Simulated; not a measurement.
# Mo_Si in Si3N4 (P6_3/m), charge 0, part 2 of 2

Aim: the structure, spin and electronic states of Mo_Si in Si3N4 (P6_3/m) with charge 0. The model is a cell of 126 host atoms with 1 Si taken out and 1 Mo put in.

Plane-wave PAW DFT, PBEsol; relaxation and single points of a defect supercell.

So far: The structure; Relaxation, PBEsol.

**2. Relaxation, PBEsol (continued)**

Level of this step: plane-wave PAW DFT, PBEsol; relaxation of all atoms of a defect supercell; PAW set soft_1.

Relaxation path:

| step | energy less that of the first step (eV) | largest force component (eV/Å) |
| --- | --- | --- |
| 1 | 0.0000 | 10.5031 |
| 2 | -6.1552 | 3.4665 |
| 3 | -8.3969 | 0.7492 |
| 4 | -8.5145 | 0.5822 |
| 5 | -8.6036 | 0.8653 |
| 6 | -8.6206 | 1.0615 |
| 7 | -8.6905 | 0.5608 |
| 8 | -8.7033 | 0.3617 |
| 9 | -8.7058 | 0.1355 |
| 10 | -8.7116 | 0.0318 |
| 11 | -8.7119 | 0.0145 |

The atoms that moved most (Å, from the sites as typed, ahead of the random displacement, the mean shift of all atoms taken out):

```csv
atom,dx,dy,dz,length
Mo44,0.192,0.256,-0.001,0.320
N71,0.033,0.099,-0.229,0.252
N113,0.032,0.098,0.229,0.251
N83,-0.177,-0.033,0.000,0.180
N62,0.137,-0.100,0.000,0.170
Si86,-0.013,-0.047,0.070,0.086
Si2,-0.013,-0.047,-0.071,0.086
Si56,0.065,-0.024,0.000,0.070
```

The largest force component ends at 0.0145 eV/Å, within the tolerance of 0.02 eV/Å. The energy fell by 8.71 eV, counted from the randomly displaced start.

Neighbours of Mo44 at the end:

```
atom  distance (Å)
 N71         1.872
N113         1.872
 N62         1.932
 N67         2.051
 N83         2.637
Si89         2.921
Si47         2.921
Si56         2.927
```

**3. Levels and charges at this geometry**

Defect states can disperse in a cell of this size, so the energy is taken again at a 2×2×2 shifted mesh, on the relaxed structure. This run also reports how far each state near the gap is spread.

The sampling is now a 2×2×2 shifted mesh.

q0.point/input.yaml reads:

```yaml
crystal:
  checkpoint: "../q0.relax.run"
  host: checkpoint
basis:
  ecutwfc: 420
  xc_grid: 2
hamiltonian:
  xc: pbesol
  pseudopotentials: { kind: paw, paw: { folder: soft_1 }, xc_functional: pbe }
kpoints:
  mp_grid: { grid: [2, 2, 2], shift: [0.5, 0.5, 0.5] }
scf:
  occupations: { method: fermi_dirac, width: 0.01 }
  max_iter: 80
output:
  forces: true
  eigenvalues: true
  charged_corrections:
    epsilon: [4.29, 4.29, 4.37]
    static_epsilon: [8.29, 8.29, 8.25]
    defect_position: [0.352834, 0.473222, 0.583333]
  eigenstates: { localisation: true }
  populations: true
  band_densities: [{ bands: [v1, v1] }, { bands: [c1, c1] }]
  write_density: true
  write_potential: true
  volumetric_format: npy
checkpoint:
  read: "../q0.relax.run"
  write: "../q0.point.run"
  compress: false
  write_wavefunctions: false
  write_every: 100000
```

The run is started by

```
$ dft run input.yaml --threads 4 --pin off --max-ram 15073MiB --backend cpu --events-out ev --progress --plain --runs-dir out
```

Numbers of over 12 decimals in the logs are rounded to 6 here.

Log:

```text
[...]
crystal.checkpoint: the structure is that of <dir>, a `relax` run, at its step 11: its result, under pbesol at a charge of 0 e; 126 atoms read, 0 with a starting moment; crystal.structure_sha256 for this input is
[...]
Crystal: 126 atoms, lattice volume = 1318.628 Å³
Basis set: ecut = 420 eV, 25805 PW (Γ), exchange–correlation on 180×180×120 points (8 copies of the dense FFT grid, shifted against one another)
Bands: 419, of which v1, the nominal top of the filled ones, is band 293 counted from 1 (292 counted from 0)
Symmetry: 1 space group operations
[...]
k-points: 4 of 8 (time reversal used)
[...]
Stability of the state it starts from, as read at its close in the unpolarized treatment: not read negative (Ritz values of 1 − χ₀K, real part plus size of imaginary part, from 1.2 to 1.5, by its mixing steps under no symmetry)
[...]
iter 1 solved again at ethr=5.40e-8 eV; its pass at ethr=3.10e-3 eV (dr2=3.16e-4 eV) is discarded
[...]
SCF iter   5: F=-65235.371182 eV  HF=-65235.371182 eV  |F-HF|=2.40e-8  |Δ(HF+E_count)|=   3.29e-8  Δρ=1.10e-6  dr2=2.82e-8  ethr=1.71e-11  ⟨swp⟩=16.8  Hψ=10695  notcnv=0
SCF 1 converged in 5 iterations: F = -65235.371182 eV  dr2 = 2.82e-8
[...]
SCF converged after 5 iterations
Free energy (F): -65235.371182 eV
[...]
Internal energy: -65235.371182 eV  (E = F + TS)
E sigma→0 (E₀):  -65235.371182 eV
Entropy (-TS):   -0.000001 eV (-0.000 meV/atom)
Fermi energy:    10.461707 eV
[...]
--- Forces (eV/Å), atoms counted from 1 ---
  atom   1  Si    -0.00070610    -0.00292925     0.00018710
  atom   2  Si    -0.00034558     0.00257411     0.00198318
  [... 41 atoms left out ...]
  atom  44  Mo     0.00520011    -0.00491827     0.00218412
  [... 4 atoms left out ...]
  atom  49  Si     0.00089972     0.00122819     0.00312642
  [... 12 atoms left out ...]
  atom  62  N     -0.00734832    -0.00555764    -0.00134239
  [... 4 atoms left out ...]
  atom  67  N      0.00282246    -0.00386110    -0.00709694
  [... 3 atoms left out ...]
  atom  71  N      0.00184436    -0.00683949    -0.00817411
  [... 11 atoms left out ...]
  atom  83  N      0.00581861    -0.00386465     0.00595122
  [... 2 atoms left out ...]
  atom  86  Si    -0.00223733     0.00369308    -0.00416275
  [... 4 atoms left out ...]
  atom  91  Si     0.00418029     0.00386515    -0.00128820
  [... 21 atoms left out ...]
  atom 113  N      0.00683852    -0.00967554     0.01224295
  [... 13 atoms left out ...]
  max |Σ_I F_I| component: 3.10e-5 eV/Å
--- Band table (eV) ---
[...]
[... further k-points left out ...]
--- Löwdin populations: 126 sites ---
  site symbol       q [e]
     0     Si      2.6436
     1     Si      2.6695
  [... 41 atoms left out ...]
    43     Mo     13.0273
  [... 4 atoms left out ...]
    48     Si      2.6610
  [... 12 atoms left out ...]
    61      N      5.7834
  [... 4 atoms left out ...]
    66      N      5.8682
  [... 3 atoms left out ...]
    70      N      5.7474
  [... 11 atoms left out ...]
    82      N      5.8746
  [... 2 atoms left out ...]
    85     Si      2.6694
  [... 4 atoms left out ...]
    90     Si      2.6609
  [... 21 atoms left out ...]
   112      N      5.7475
  [... 13 atoms left out ...]
  spilling = 0.013820 (of n_electrons = 586.000000)
--- Band densities, each state counted as filled ---
  window                                       electrons  max residual (eV)  cut levels
  bands: [v1, v1]                               2.000000             1.4e-9           0
  bands: [c1, c1]                               2.000000             8.1e-5           0
```

Wall time 3.9 min (4 threads of Intel Xeon Platinum 8259CL at 2.50GHz (Skylake/Cascade Lake), shared host); peak memory 9 GiB; 15 min of CPU time.

Under PBEsol at a 2×2×2 shifted mesh the largest force component on this structure is 0.01 eV/Å.

From eigenstates.tsv, first k-point; energies on the run's zero. The participation number counts the atoms that a state is spread over, of 126; bands count from 0.

```csv
spin,band,energy (eV),occupation,participation,largest share on,share
both,287,7.769,2.00,60.4,N106,0.03
both,288,7.845,2.00,32.0,N24,0.08
both,289,7.917,2.00,29.9,N64,0.07
both,290,7.959,2.00,78.0,N106,0.02
both,291,8.018,2.00,50.7,N64,0.05
both,292,10.325,2.00,3.0,Mo44,0.56
both,293,10.597,0.00,3.1,Mo44,0.54
both,294,11.488,0.00,5.2,Mo44,0.40
both,295,11.972,0.00,5.5,Mo44,0.40
both,296,12.406,0.00,6.2,Mo44,0.38
both,297,12.816,0.00,98.4,Si98,0.02
```

Under PBEsol at the first k-point of a 2×2×2 shifted mesh, the highest filled state is spread over 3 of 126 atoms, and the lowest empty one, 0.27 eV above it, is spread over 3 of 126 atoms.

Valence electrons by atom (Löwdin), nearest atoms first, with the excess over far atoms of the same element, which can also hold differences between inequivalent host sites (the log counts sites from 0):

```csv
atom,distance from the centre (Å),electrons,excess
Mo44,0.32,13.027,-
N67,1.74,5.868,-0.037
N62,1.90,5.783,-0.122
N113,1.98,5.747,-0.157
N71,1.99,5.747,-0.158
N83,2.92,5.875,-0.030
Si86,2.98,2.669,0.026
Si2,2.99,2.669,0.026
```

Smooth density of the highest filled band in the ab plane at fractional z = 0.583, through the centre, with atoms of Si and Mo and N within 0.45 Å of it.

Ten steps, logarithmic in the rise over the least value, from '0' (0.00 × 1e-1 Å⁻³) to '9' (7.63 × 1e-1 Å⁻³), each cell a mean:
```
0000000000000000000000001000000000000
0000000000000000000000000000000000000
0000000000000000000000000000000000000
0000000000000000000011100000000000000
0000000000000000000121000000000000000
0000000000000000000120000000000000000
0000000000000000002320000000000000000
0000000000000000000111000000000000000
0000000000000000023432100000000000000
0000000000000111566542100000000000000
0000001122014656986421000000000000000
0000012454036889963210000000000000000
0000012552048888520010000000000000000
0000014652489877520010000000000000000
0000134412565133100000000000000000000
0000121000121221000000000000000000000
0000000012343443100000000000000000000
0000000123312332000000000000000000000
0000000011000110000000000000000000000
0000000000000000000000000000000000000
0000000000000000000000000000000000000
0000000000000000000000000000000000000
0000000000000000000000000000000000000
0000000000000000000000000000000000000
```
Columns run along a (13.2 Å), rows up along b (13.2 Å). Atoms in or near the plane, at fractional coordinates: Si at (0.02, 0.81), Mo at (0.38, 0.48), Si at (0.69, 0.14), Si at (0.19, 0.21), Si at (0.53, 0.88), Si at (0.86, 0.55), Si at (0.12, 0.65), Si at (0.46, 0.31), Si at (0.79, 0.98), N at (0.00, 0.67), N at (0.33, 0.32), N at (0.67, 0.00), N at (0.21, 0.46), N at (0.55, 0.12) and more.

Smooth density of the lowest empty band in the ab plane at fractional z = 0.583, through the centre, with atoms of Si and Mo and N within 0.45 Å of it.

Ten steps, logarithmic in the rise over the least value, from '0' (-0.01 Å⁻³) to '9' (0.32 Å⁻³), each cell a mean:
```
2222222222222222222222222222222222222
2222222222222222222222222222222222222
2222222222222222222222222222222222222
2222222222222222222222222222222222222
2222222222222222222222222222222222222
2222222222222222222222222222222222222
2222222222222222222222222222222222222
2222222222222222222222222222222222222
2222222222222222222222222222222222222
2222222222222222222222222222222222222
2222222222222320122222222222222222222
2222222222235888632222222222222222222
2222222332348999532222222222222222222
2222223332334564322222222222222222222
2222222222222222222222222222222222222
2222222222223222222222222222222222222
2222222222233222222222222222222222222
2222222222222222222222222222222222222
2222222222222222222222222222222222222
2222222222222222222222222222222222222
2222222222222222222222222222222222222
2222222222222222222222222222222222222
2222222222222222222222222222222222222
2222222222222222222222222222222222222
```
Columns run along a (13.2 Å), rows up along b (13.2 Å). Atoms in or near the plane, at fractional coordinates: Si at (0.02, 0.81), Mo at (0.38, 0.48), Si at (0.69, 0.14), Si at (0.19, 0.21), Si at (0.53, 0.88), Si at (0.86, 0.55), Si at (0.12, 0.65), Si at (0.46, 0.31), Si at (0.79, 0.98), N at (0.00, 0.67), N at (0.33, 0.32), N at (0.67, 0.00), N at (0.21, 0.46), N at (0.55, 0.12) and more.

Valence density in the ab plane at fractional z = 0.583, through the centre, with atoms of Si and Mo and N within 0.45 Å of it. It is the smooth field of the valence electrons, not physical close to the nuclei.

Ten steps, logarithmic in the rise over the least value, from '0' (0.0 e/Å³) to '9' (6.6 e/Å³), each cell a mean:
```
0001222211111111111224678764323321000
0112211111111111123334555433333211000
2233221112332211233223432222322123332
3333211245654212333345432111112356654
2233213578863211234677532101124688764
4443235788642001246888531111235787643
7654345665310001247876321111234554345
8864334432000001234543211211112222368
8653223210000001122221111111011123578
4433332110001112333211111111122334565
2223322223323467653222333211233223432
1111123566546899853356654212233345432
1111246888668999634688863111234577642
1112357876468876335787631001135788742
1112345543346654345664210000236776421
2111122212468875434432000000134543211
1110111234688764223320000000122221111
1111122345666543333210000011221111111
2212333234432223322122222223321111233
3222333344321111122456544333321135665
2112235676431111235788753223222468875
1011247887421111246887544444223578753
0001357875311111245554346765434566421
0001345542111111122222468876433442100
```
Columns run along a (13.2 Å), rows up along b (13.2 Å). Atoms in or near the plane, at fractional coordinates: Si at (0.02, 0.81), Mo at (0.38, 0.48), Si at (0.69, 0.14), Si at (0.19, 0.21), Si at (0.53, 0.88), Si at (0.86, 0.55), Si at (0.12, 0.65), Si at (0.46, 0.31), Si at (0.79, 0.98), N at (0.00, 0.67), N at (0.33, 0.32), N at (0.67, 0.00), N at (0.21, 0.46), N at (0.55, 0.12) and more.

**4. Summary of results**

```yaml
charge: 0
total_moment: none, the run has no spin polarisation
energy_over_the_lowest_state_of_this_charge_uncorrected: 0.31 eV
energy_gained_in_the_first_finished_relaxation_of_this_state_as_set_up: 8.71 eV, from the randomly displaced start
largest_displacement_from_the_ideal_sites: 0.32 Å
neighbours_of_mo44: N 1.87, N 1.87, N 1.93, N 2.05, N 2.64, Si 2.92, Si 2.92, Si 2.93 Å
move_of_mo44_off_its_site: 0.32 Å
highest_filled_state_at_the_first_k_point: spread over 3 of 126 atoms
lowest_empty_state_at_the_first_k_point: 0.27 eV above it, spread over 3 of 126 atoms
```

What this shows: At charge 0 the cell relaxes by 8.71 eV from its start (a figure that depends in part on that start) in its first finished relaxation; after the last one (PBEsol) atoms stand up to 0.32 Å from the ideal sites; at the first k-point the highest filled state is spread over 3 of 126 atoms and the lowest empty one lies 0.27 eV above it. place-levels (PBEsol) holds charge 0 at 2 μB (lowest) and 0 μB (0.31 eV over the lowest), and puts (+1/0) at 1.49 eV and (0/−1) at 2.79 eV above the valence top, with a gap of 4.19 eV. Another run of this charge, with another spin or start, lies 0.31 eV lower under PBEsol at a 2×2×2 shifted mesh, so this is not the ground state. The energy fell by 8.712 eV from the randomly displaced start; against the sites as typed, Mo44 ends farthest off, by 0.32 Å, once the mean shift is taken out. Keep in mind: the images are only 8.7 Å apart; PBEsol makes the gap too small and tends to spread out bound carriers.

[Logs are printed without paths, hosts, clocks, repeated set-up lines and the standing remarks that a program may print on its own settings, such as how far it seeks lower states.]

[Hosts, paths, dates, database ids (printed as entryN), source tags and the programs' standing remarks are cut or masked in the printed files.]

[A defect's name tells the site on which it was built; relaxed atoms can leave that site.]

[For some hosts the program warned that the k-mesh of the response run may be too coarse for force constants and the static dielectric constant; such warnings are not shown here.]
